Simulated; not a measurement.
# How well the gap of SnS2 (I-42d) can be computed, part 2 of 3

The study climbs from cheap functionals to G0W0 on SnS2 (I-42d) and then asks what each convergence step is worth.

Density functionals, hybrids, G0W0, plane waves, PAW. Known limits of the many-body steps: not at the basis limit; no spin-orbit coupling.

So far. Step 4 (HSE06): The gap stands +1.25 eV against LDA. Step 5 (PBE0): The gap stands +1.94 eV against LDA.

In doubt: masses and optical values from hybrid runs of this build are listed as unsure (step 10), which bears on the screening that GW takes from such a start.

## Step 6: Dielectric tensor

ε∞ sets how strongly the crystal screens. Perturbation theory gives it with local fields and without a sum over empty bands.

This step: dielectric response by perturbation theory, LDA, plane waves, PAW; PAW set soft_1.

input.yaml

```yaml
crystal:
  lattice:
    - [-2.9632485248, 2.9632485248, 4.9111193577]
    - [2.9632485248, -2.9632485248, 4.9111193577]
    - [2.9632485248, 2.9632485248, -4.9111193577]
  atoms:
    - { symbol: Sn, position: [0.75, 0.25, 0.5] }
    - { symbol: Sn, position: [0.0, 0.0, 0.0] }
    - { symbol: S, position: [0.875, 0.880262, 0.505262] }
    - { symbol: S, position: [0.119738, 0.625, 0.994738] }
    - { symbol: S, position: [0.375, 0.369738, 0.494738] }
    - { symbol: S, position: [0.630262, 0.125, 0.005262] }
kpoints:
  mp_grid: { grid: [6, 6, 6] }
hamiltonian:
  xc: lda
  pseudopotentials: { kind: paw, paw: { folder: soft_1 }, xc_functional: pbe }
scf:
  occupations: { method: fixed }
dielectric: {}
```

Launch:

```bash
> dft run input.yaml --threads 2 --pin off --max-ram 73728MiB --backend cuda --events-out ev --progress --plain --runs-dir out --devices 1 --max-vram 13GiB
```

Numbers of over 12 decimals in the logs are rounded to 6 here.

Output:

```text
GPUs: using 1 of 1 available (devices: 1).
[...]
GPU FFT provider: cuFFT
GPU libraries: cuBLAS 13.8.2, cuFFT 12.4.0, cuSOLVER 12.3.4
Crystal: 6 atoms, lattice volume = 172.495 Å³
Basis set: ecut = 420 eV, 3365 PW (Γ), exchange–correlation on 96×96×96 points (8 copies of the dense FFT grid, shifted against one another)
Bands: 32, of which v1, the nominal top of the filled ones, is band 26 counted from 1 (25 counted from 0)
Symmetry: 8 space group operations
k-points: 112 of 216 (irreducible under 1 space group operation, time reversal used)
[...]
GPU buffer pool allocated for 110592 grid points (all kernels)
[...]
SCF iter   1: F=—  HF=-15239.300202 eV  |F-HF|=—  |Δ(HF+E_count)|=         —  Δρ=2.84e-2  dr2=1.44e0  ethr=3.10e-3  ⟨swp⟩=5.1  Hψ=14981  notcnv=0  defer=251
[...]
SCF iter  10: F=-15238.806998 eV  HF=-15238.806998 eV  |F-HF|=1.09e-11  |Δ(HF+E_count)|=  4.89e-10  Δρ=1.22e-7  dr2=3.88e-11  ethr=1.00e-12  ⟨swp⟩=13.2  Hψ=16935  notcnv=0
SCF 1 converged in 10 iterations: F = -15238.806998 eV  dr2 = 3.88e-11
[...]
the response reads at least the filled bands of the reference SCF and the lowest empty band at each k-point, and that SCF's band table does not vouch for those bands. The notice of the band table in this run's record says why
[...]
SCF converged after 10 iterations
Free energy (F): -15238.806998 eV
[...]
Internal energy: -15238.806998 eV  (E = F + TS)
E sigma→0 (E₀):  -15238.806998 eV
Fermi energy:    3.549811 eV
[...]
--- Band table (eV; the first three rows and the last of 112) ---
  k-point 0: bands = [... 22 lower, 2.1498, 3.2845, 3.2845, 3.5498, 5.2631, 6.4727, 6.7025, 8.6521, ... 2 higher]
  k-point 1: bands = [... 22 lower, 2.3395, 2.8861, 3.2471, 3.3331, 5.7540, 6.5155, 7.1337, 8.3873, ... 2 higher]
  k-point 2: bands = [... 22 lower, 2.7066, 2.9044, 3.1253, 3.2751, 6.0385, 6.3088, 7.5892, 8.1974, ... 2 higher]
  k-point 111: bands = [... 22 lower, 2.0805, 2.0805, 3.1744, 3.1744, 6.0710, 6.0710, 6.8145, 6.8145, ... 2 higher]
--- Dielectric response (ions clamped): 3 representative field directions + reference, inside a basis on a mesh of 216 k-points (Σ response iterations 18) ---
  ε∞ (high-frequency dielectric tensor):
        5.612000     0.000000    -0.000000
        0.000000     5.612000     0.000000
       -0.000000     0.000000     6.040363
  Born effective charges Z* (e; rows j = field, columns β = displacement):
    site 0:
         3.00432    1.18275    0.00000
        -1.18275    3.00432    0.00000
        -0.00000    0.00000    3.40469
    site 1:
         3.00432   -1.18275   -0.00000
         1.18275    3.00432    0.00000
[...]
site 2:
[...]
site 3:
[...]
site 4:
[...]
-0.00000   -0.82999   -1.70234
    site 5:
        -1.99990    0.00000    0.77588
         0.00000   -1.00442   -0.00000
         0.82999   -0.00000   -1.70234
  Z* charge neutrality: 1.225e-2 e pre-enforcement
  solved inside a basis spanned on kpoints, on 6×6×6 k-points, its susceptibility summed on 10×10×10: ε∞ is read to err by 2.4e-2, Z* by 2.1e-2 e (field_mesh: kpoints solves on kpoints); Z* is corrected for what the basis lacks
```

It took 77 s on 1 × NVIDIA H100 80GB HBM3 (shared by 6 runs) with 2 threads of AMD EPYC 7R13 (Zen 3), shared host; peak memory 2.9 GiB.

This step gave:

```
stated error of ε∞ : 0.024
```

One over ε∞ averages 0.17, somewhat under the quarter of exact exchange in PBE0.

High-frequency dielectric tensor:

```
5.61 0.00 0.00
0.00 5.61 0.00
0.00 0.00 6.04
```

## Step 7: G0W0, 4×4×4 mesh, 168 empty bands, screening to 57 eV, PAW set soft_1 files

G0W0 replaces the xc potential by the self-energy, built once from these orbitals. Only a window of levels is corrected, while the sums run over the empty bands that the input names. This step takes PAW set soft_1 files.

This step: G0W0 on LDA, plane waves, PAW; PAW set soft_1.

Edit input.yaml of step 6 so:

```diff
@@ -13,3 +13,3 @@
 kpoints:
-  mp_grid: { grid: [6, 6, 6] }
+  mp_grid: { grid: [4, 4, 4] }
 hamiltonian:
@@ -19,2 +19,7 @@
   occupations: { method: fixed }
-dielectric: {}
+gw:
+  n_empty_bands: 168
+  ecut_chi: 57
+  qp_bands: [v2, c2]
+  qp_kpoints: band_edges
+  screening: { model: contour_deformation }
```

Output:

```text
GPUs: using 1 of 1 available (devices: 1).
[...]
GPU FFT provider: cuFFT
GPU libraries: cuBLAS 13.8.2, cuFFT 12.4.0, cuSOLVER 12.3.4
Crystal: 6 atoms, lattice volume = 172.495 Å³
Basis set: ecut = 420 eV, 3365 PW (Γ)
Bands: 32, of which v1, the nominal top of the filled ones, is band 26 counted from 1 (25 counted from 0)
Symmetry: 8 space group operations
[...]
k-points: 13 of 64 (time reversal used)
[...]
1    28      6.4665   -10.2317    -3.6373   -14.9651  0.7610     7.5920     7.5625  root
[...]
12    25      3.1747   -17.8362     2.8960   -14.5807  0.7223     2.8118     2.8152  root
    12    26      3.1747   -17.8362     2.8960   -14.5807  0.7223     2.8118     2.8152  root
    12    27      6.0712   -10.4315    -3.5380   -15.0910  0.7673     7.2201     7.1926  root
    12    28      6.0712   -10.4315    -3.5380   -15.0910  0.7673     7.2201     7.1926  root
[key lines of the parts left out:]
SCF converged after 8 iterations
Free energy (F): -15238.806307 eV
Fermi energy:    3.550109 eV
```

Wall time 20 s (1 × NVIDIA H100 80GB HBM3 (shared by 6 runs) with 2 threads); peak memory 1.3 GiB; 23 s of CPU time.

This step gave:

```
bands summed                                 : 194
RPA ε∞ on this mesh (eigenvalues)            : 5.449, 5.449, 5.960
plane waves in the screening matrix          : 155
G0W0 gap on the mesh                         : 2.899 eV
k of the valence top                         : 0, 0, 0
k of the conduction bottom                   : 0, 0, 0
starting gap on the mesh                     : 1.713 eV
least direct G0W0 gap on the computed points : 2.899 eV
```

The gap on the mesh goes from 1.71 eV to 2.90 eV, a correction of +1.19 eV. Between the two edge states, bare exchange in place of the xc potential would open the gap by 6.78 eV, and correlation takes back 5.60 eV.

## Step 8: G0W0, 4×4×4 mesh, 476 empty bands, screening to 114 eV, PAW set soft_1 files

Another rung: the empty bands reach about as high as the screening cutoff, so the two stay in balance.

Edit input.yaml of step 7 so:

```diff
@@ -20,4 +20,4 @@
 gw:
-  n_empty_bands: 168
-  ecut_chi: 57
+  n_empty_bands: 476
+  ecut_chi: 114
   qp_bands: [v2, c2]
```

Output:

```text
GPUs: using 1 of 1 available (devices: 1).
[...]
GPU FFT provider: cuFFT
GPU libraries: cuBLAS 13.8.2, cuFFT 12.4.0, cuSOLVER 12.3.4
Crystal: 6 atoms, lattice volume = 172.495 Å³
Basis set: ecut = 420 eV, 3365 PW (Γ)
Bands: 32, of which v1, the nominal top of the filled ones, is band 26 counted from 1 (25 counted from 0)
Symmetry: 8 space group operations
[...]
k-points: 13 of 64 (time reversal used)
[...]
1    28      6.4665   -10.2317    -3.9728   -14.9651  0.7567     7.2394     7.2270  root
[...]
12    25      3.1747   -17.8362     2.5781   -14.5807  0.7174     2.4842     2.4974  root
    12    26      3.1747   -17.8362     2.5781   -14.5807  0.7174     2.4842     2.4974  root
    12    27      6.0712   -10.4315    -3.8816   -15.0910  0.7630     6.8606     6.8490  root
    12    28      6.0712   -10.4315    -3.8816   -15.0910  0.7630     6.8606     6.8490  root
[key lines of the parts left out:]
SCF converged after 8 iterations
Free energy (F): -15238.806307 eV
Fermi energy:    3.550109 eV
```

Wall time 50 s (1 × NVIDIA H100 80GB HBM3 (shared by 6 runs) with 2 threads); peak memory 2 GiB.

Numbers from this step:

```yaml
bands_summed: 502
rpa_eps_infinity_on_this_mesh_eigenvalues: 5.368, 5.368, 5.848
plane_waves_in_the_screening_matrix: 485
g0w0_gap_on_the_mesh: 2.947 eV
k_of_the_valence_top: 0, 0, 0
k_of_the_conduction_bottom: 0, 0, 0
starting_gap_on_the_mesh: 1.713 eV
least_direct_g0w0_gap_on_the_computed_points: 2.947 eV
```

Against the run with 4×4×4 mesh, 168 empty bands, screening to 57 eV, PAW set soft_1 files, the gap moves by +0.05 eV.

## Step 9: G0W0, 4×4×4 mesh, 1025 empty bands, screening to 190 eV, PAW set soft_1 files

Edit input.yaml of step 8 so:

```diff
@@ -20,4 +20,4 @@
 gw:
-  n_empty_bands: 476
-  ecut_chi: 114
+  n_empty_bands: 1025
+  ecut_chi: 190.0
   qp_bands: [v2, c2]
```

Output:

```text
GPUs: using 1 of 1 available (devices: 1).
[...]
GPU FFT provider: cuFFT
GPU libraries: cuBLAS 13.8.2, cuFFT 12.4.0, cuSOLVER 12.3.4
Crystal: 6 atoms, lattice volume = 172.495 Å³
Basis set: ecut = 420 eV, 3365 PW (Γ)
Bands: 32, of which v1, the nominal top of the filled ones, is band 26 counted from 1 (25 counted from 0)
Symmetry: 8 space group operations
[...]
k-points: 13 of 64 (time reversal used)
[...]
GPU buffer pool allocated for 91125 grid points (all kernels)
[...]
SCF iter   1: F=—  HF=-15239.300609 eV  |F-HF|=—  |Δ(HF+E_count)|=         —  Δρ=2.85e-2  dr2=1.44e0  ethr=3.10e-3  ⟨swp⟩=5.0  Hψ=1775  notcnv=0  defer=23
[...]
SCF iter   8: F=-15238.806307 eV  HF=-15238.806307 eV  |F-HF|=1.62e-8  |Δ(HF+E_count)|=   1.11e-7  Δρ=4.93e-6  dr2=4.93e-8  ethr=1.92e-10  ⟨swp⟩=11.2  Hψ=2199  notcnv=0
SCF 1 converged in 8 iterations: F = -15238.806307 eV  dr2 = 4.93e-8
[...]
G₀W₀ screening: q 1/13
[... further progress lines ...]
[...]
SCF converged after 8 iterations
Free energy (F): -15238.806307 eV
[...]
Internal energy: -15238.806307 eV  (E = F + TS)
E sigma→0 (E₀):  -15238.806307 eV
Fermi energy:    3.550109 eV
[...]
--- Band table (eV; the first three rows and the last of 13) ---
  k-point 0: bands = [... 22 lower, 2.1501, 3.2847, 3.2847, 3.5501, 5.2632, 6.4729, 6.7026, 8.6523, ... 2 higher]
  k-point 1: bands = [... 22 lower, 2.5171, 2.9135, 3.1152, 3.2363, 5.9912, 6.4665, 7.4413, 8.2277, ... 2 higher]
  k-point 2: bands = [... 22 lower, 2.9124, 2.9124, 3.3698, 3.3698, 5.9165, 5.9165, 7.9534, 7.9534, ... 2 higher]
  k-point 12: bands = [... 22 lower, 2.0807, 2.0807, 3.1747, 3.1747, 6.0712, 6.0712, 6.8146, 6.8146, ... 2 higher]
[...]
0    25      3.2847   -18.1070     1.9251   -15.4136  0.7266     2.5019     2.5164  root
     0    26      3.5501   -18.3337     1.9301   -15.6308  0.7289     2.7633     2.7773  root
     0    27      5.2632   -10.2522    -3.6128   -14.3330  0.7670     5.7341     5.7312  root
     0    28      6.4729    -9.7380    -4.1272   -14.4477  0.7564     7.0622     7.0553  root
     1    25      3.1152   -17.6658     2.1672   -14.7138  0.7213     2.3129     2.3304  root
     1    26      3.2363   -17.9157     2.1232   -14.9941  0.7225     2.4207     2.4379  root
     1    27      5.9912   -11.3704    -3.9127   -15.8047  0.7518     6.5175     6.5128  root
     1    28      6.4665   -10.2317    -4.1504   -14.9651  0.7556     7.0562     7.0493  root
     2    25      3.3698   -18.0534     2.2368   -14.9957  0.7219     2.5306     2.5488  root
     2    26      3.3698   -18.0534     2.2368   -14.9957  0.7219     2.5306     2.5488  root
     2    27      5.9165   -10.5517    -3.9238   -15.0280  0.7610     6.4742     6.4691  root
     2    28      5.9165   -10.5517    -3.9238   -15.0280  0.7610     6.4742     6.4691  root
     3    25      3.1833   -17.8925     2.0920   -15.0133  0.7234     2.3796     2.3961  root
     3    26      3.4101   -18.0888     2.0179   -15.2874  0.7258     2.6113     2.6267  root
     3    27      5.8782   -11.2513    -3.8327   -15.5867  0.7546     6.3850     6.3809  root
     3    28      6.5368   -10.3758    -4.1988   -15.1682  0.7528     7.1378     7.1304  root
     4    25      3.1329   -17.8224     2.2433   -14.7726  0.7198     2.3078     2.3264  root
     4    26      3.3538   -17.9397     2.2314   -14.8903  0.7215     2.5174     2.5357  root
     4    27      6.0390   -11.0608    -3.9801   -15.5933  0.7549     6.5968     6.5915  root
     4    28      6.2708   -10.7591    -4.1267   -15.4710  0.7560     6.8625     6.8560  root
     5    25      3.0815   -17.8408     2.3465   -14.6729  0.7171     2.2400     2.2601  root
     5    26      3.3258   -17.8103     2.2450   -14.7483  0.7208     2.4903     2.5089  root
     5    27      6.2389   -11.3999    -4.1516   -16.1296  0.7484     6.8236     6.8170  root
     5    28      6.4792   -10.7093    -4.2716   -15.5908  0.7540     7.0968     7.0890  root
[...]
11    25      3.2302   -17.8150     2.3187   -14.6748  0.7190     2.3891     2.4087  root
    11    26      3.2302   -17.8150     2.3187   -14.6748  0.7190     2.3891     2.4087  root
    11    27      6.1733   -10.9338    -4.0661   -15.5754  0.7563     6.7548     6.7487  root
    11    28      6.1733   -10.9338    -4.0661   -15.5754  0.7563     6.7548     6.7487  root
    12    25      3.1747   -17.8362     2.4190   -14.5807  0.7163     2.3174     2.3382  root
    12    26      3.1747   -17.8362     2.4190   -14.5807  0.7163     2.3174     2.3382  root
    12    27      6.0712   -10.4315    -4.0622   -15.0910  0.7619     6.6749     6.6685  root
    12    28      6.0712   -10.4315    -4.0622   -15.0910  0.7619     6.6749     6.6685  root
```

It took 3.4 min on 1 × NVIDIA H100 80GB HBM3 (shared by 6 runs) with 2 threads; peak memory 4.2 GiB.

Numbers from this step:

```yaml
bands_summed: 1051
rpa_eps_infinity_on_this_mesh_eigenvalues: 5.362, 5.362, 5.838
plane_waves_in_the_screening_matrix: 1023
q_points_in_the_mesh: 64
g0w0_gap_on_the_mesh: 2.954 eV
k_of_the_valence_top: 0, 0, 0
k_of_the_conduction_bottom: 0, 0, 0
starting_gap_on_the_mesh: 1.713 eV
z_at_the_valence_top: 0.7289
z_at_the_conduction_bottom: 0.7670
least_direct_g0w0_gap_on_the_computed_points: 2.954 eV
```

Against the run with 4×4×4 mesh, 476 empty bands, screening to 114 eV, PAW set soft_1 files, the gap moves by +0.007 eV.

Limits: finite bands, cutoff and mesh; no spin-orbit coupling. v1 is the top filled band, c1 the lowest empty one. Levels before and after the correction, in eV, zero at the valence-band top of each column:

```tsv
	conduction bottom	valence top
Kohn-Sham	1.71	0.00
G0W0	2.95	0.00
```

```tsv
	level	occupation	energy (eV)
Kohn-Sham	Γ v2	2	-0.265
Kohn-Sham	Γ v1	2	0.000
Kohn-Sham	Γ c1	0	1.713
Kohn-Sham	Γ c2	0	2.923
G0W0	Γ v2	2	-0.261
G0W0	Γ v1	2	0.000
G0W0	Γ c1	0	2.954
G0W0	Γ c2	0	4.278
```

How the two edges are built up, in eV (the quasiparticle level is the starting level plus Σx plus Σc less Vxc):

```tsv
run	edge	start	Σx	Σc	Vxc	Z	QP
194 bands	valence top	3.55	-18.33	2.46	-15.63	0.74	3.31
194 bands	conduction bottom	5.26	-10.25	-3.13	-14.33	0.77	6.21
502 bands	valence top	3.55	-18.33	2.11	-15.63	0.73	2.96
502 bands	conduction bottom	5.26	-10.25	-3.44	-14.33	0.77	5.90
1051 bands	valence top	3.55	-18.33	1.93	-15.63	0.73	2.78
1051 bands	conduction bottom	5.26	-10.25	-3.61	-14.33	0.77	5.73
```

## Step 10: G0W0@HSE06, 4×4×4 mesh, 476 empty bands, screening to 114 eV, PAW set soft_1 files

One-shot GW remembers its start. Another functional's orbitals and levels show by how much. Bands and cutoff differ from the step before, so it is read against an earlier run that matches them.

This step: G0W0 on HSE06, plane waves, PAW; PAW set soft_1.

Edit input.yaml of step 9 so:

```diff
@@ -15,4 +15,4 @@
 hamiltonian:
-  xc: lda
-  pseudopotentials: { kind: paw, paw: { folder: soft_1 }, xc_functional: pbe }
+  xc: hse06
+  pseudopotentials: { kind: paw, paw: { folder: soft_1 } }
 scf:
@@ -20,4 +20,4 @@
 gw:
-  n_empty_bands: 1025
-  ecut_chi: 190.0
+  n_empty_bands: 476
+  ecut_chi: 114
   qp_bands: [v2, c2]
```

Output:

```text
GPUs: using 1 of 1 available (devices: 1).
[...]
GPU FFT provider: cuFFT
GPU libraries: cuBLAS 13.8.2, cuFFT 12.4.0, cuSOLVER 12.3.4
Crystal: 6 atoms, lattice volume = 172.495 Å³
Basis set: ecut = 420 eV, 3365 PW (Γ)
Bands: 32, of which v1, the nominal top of the filled ones, is band 26 counted from 1 (25 counted from 0)
Symmetry: 8 space group operations
[...]
k-points: 13 of 64 (time reversal used)
[...]
1    27      6.7656   -10.8634    -3.5891   -14.8465  0.7949     7.1610     7.1595  root
     1    28      7.2751    -9.6751    -3.7057   -13.7756  0.7984     7.6717     7.6700  root
[...]
12    25      2.6269   -17.9686     2.3065   -15.2550  0.7628     2.2171     2.2198  root
    12    26      2.6269   -17.9686     2.3065   -15.2550  0.7628     2.2171     2.2198  root
    12    27      6.8775   -10.0076    -3.6504   -14.0692  0.8022     7.2904     7.2887  root
    12    28      6.8775   -10.0076    -3.6504   -14.0692  0.8022     7.2904     7.2887  root
[key lines of the parts left out:]
Free energy (F): -15669.185433 eV
Fermi energy:    3.079484 eV
```

Run time: 79 s. Hardware: 1 × NVIDIA H100 80GB HBM3 (shared by 6 runs) with 2 threads; peak memory 2.2 GiB; 82 s of CPU time.

Numbers from this step:

```
bands summed                                 : 502
RPA ε∞ on this mesh (eigenvalues)            : 4.058, 4.058, 4.223
plane waves in the screening matrix          : 485
G0W0 gap on the mesh                         : 3.615 eV
k of the valence top                         : 0, 0, 0
k of the conduction bottom                   : 0, 0, 0
starting gap on the mesh                     : 2.967 eV
least direct G0W0 gap on the computed points : 3.615 eV
```

Against the run with 4×4×4 mesh, 476 empty bands, screening to 114 eV, PAW set soft_1 files on LDA, the gap moves by +0.67 eV, while the start moved by +1.25 eV.

## Step 11: G0W0@LDA, 4×4×4 mesh, 476 empty bands, screening to 114 eV, plasmon pole, PAW set soft_1 files

A plasmon pole stands in for the full frequency dependence of the screening; this run shows what that costs in accuracy.

This step: G0W0 on LDA, plane waves, PAW; PAW set soft_1.

Edit input.yaml of step 10 so:

```diff
@@ -15,4 +15,4 @@
 hamiltonian:
-  xc: hse06
-  pseudopotentials: { kind: paw, paw: { folder: soft_1 } }
+  xc: lda
+  pseudopotentials: { kind: paw, paw: { folder: soft_1 }, xc_functional: pbe }
 scf:
@@ -24,2 +24,2 @@
   qp_kpoints: band_edges
-  screening: { model: contour_deformation }
+  screening: { model: godby_needs }
```

Output:

```text
GPUs: using 1 of 1 available (devices: 1).
[...]
GPU FFT provider: cuFFT
GPU libraries: cuBLAS 13.8.2, cuFFT 12.4.0, cuSOLVER 12.3.4
Crystal: 6 atoms, lattice volume = 172.495 Å³
Basis set: ecut = 420 eV, 3365 PW (Γ)
Bands: 32, of which v1, the nominal top of the filled ones, is band 26 counted from 1 (25 counted from 0)
Symmetry: 8 space group operations
[...]
k-points: 13 of 64 (time reversal used)
[...]
1    28      6.4665   -10.2317    -3.8680   -14.9651  0.7819     7.3372     7.3318  root
[...]
12    25      3.1747   -17.8362     2.5808   -14.5807  0.7544     2.4953     2.5000  root
    12    26      3.1747   -17.8362     2.5808   -14.5807  0.7544     2.4953     2.5000  root
    12    27      6.0712   -10.4315    -3.7778   -15.0910  0.7851     6.9579     6.9529  root
    12    28      6.0712   -10.4315    -3.7778   -15.0910  0.7851     6.9579     6.9529  root
[key lines of the parts left out:]
SCF converged after 8 iterations
Free energy (F): -15238.806307 eV
Fermi energy:    3.550109 eV
```

Wall time 60 s (1 × NVIDIA H100 80GB HBM3 (shared by 6 runs) with 2 threads); peak memory 2.9 GiB.

This step gave:

```
bands summed                                 : 502
plasmon-pole fit frequency                   : 20.39 eV
RPA ε∞ on this mesh (eigenvalues)            : 5.368, 5.368, 5.848
plane waves in the screening matrix          : 485
G0W0 gap on the mesh                         : 2.994 eV
k of the valence top                         : 0, 0, 0
k of the conduction bottom                   : 0, 0, 0
starting gap on the mesh                     : 1.713 eV
least direct G0W0 gap on the computed points : 2.994 eV
```

Against the run with 4×4×4 mesh, 476 empty bands, screening to 114 eV, PAW set soft_1 files, the gap moves by +0.05 eV.

(Part 2 of 3 ends here.)

[Paths, hosts, dates, memory and timing lines, banners, echoed tables and standing remarks are left out of the program output.]

[Logs are printed without paths, hosts, clocks, repeated set-up lines and the standing remarks that a program may print on its own settings, such as how far it seeks lower states.]

[Runs of the session that timed out or met a known fault of the program may be left out.]

[Cells called generated may have been cut or substituted from an entry of the Crystallography Open Database or the Materials Project.]

[Hosts, paths, dates, database ids (printed as entryN), source tags and the programs' standing remarks are cut or masked in the printed files.]
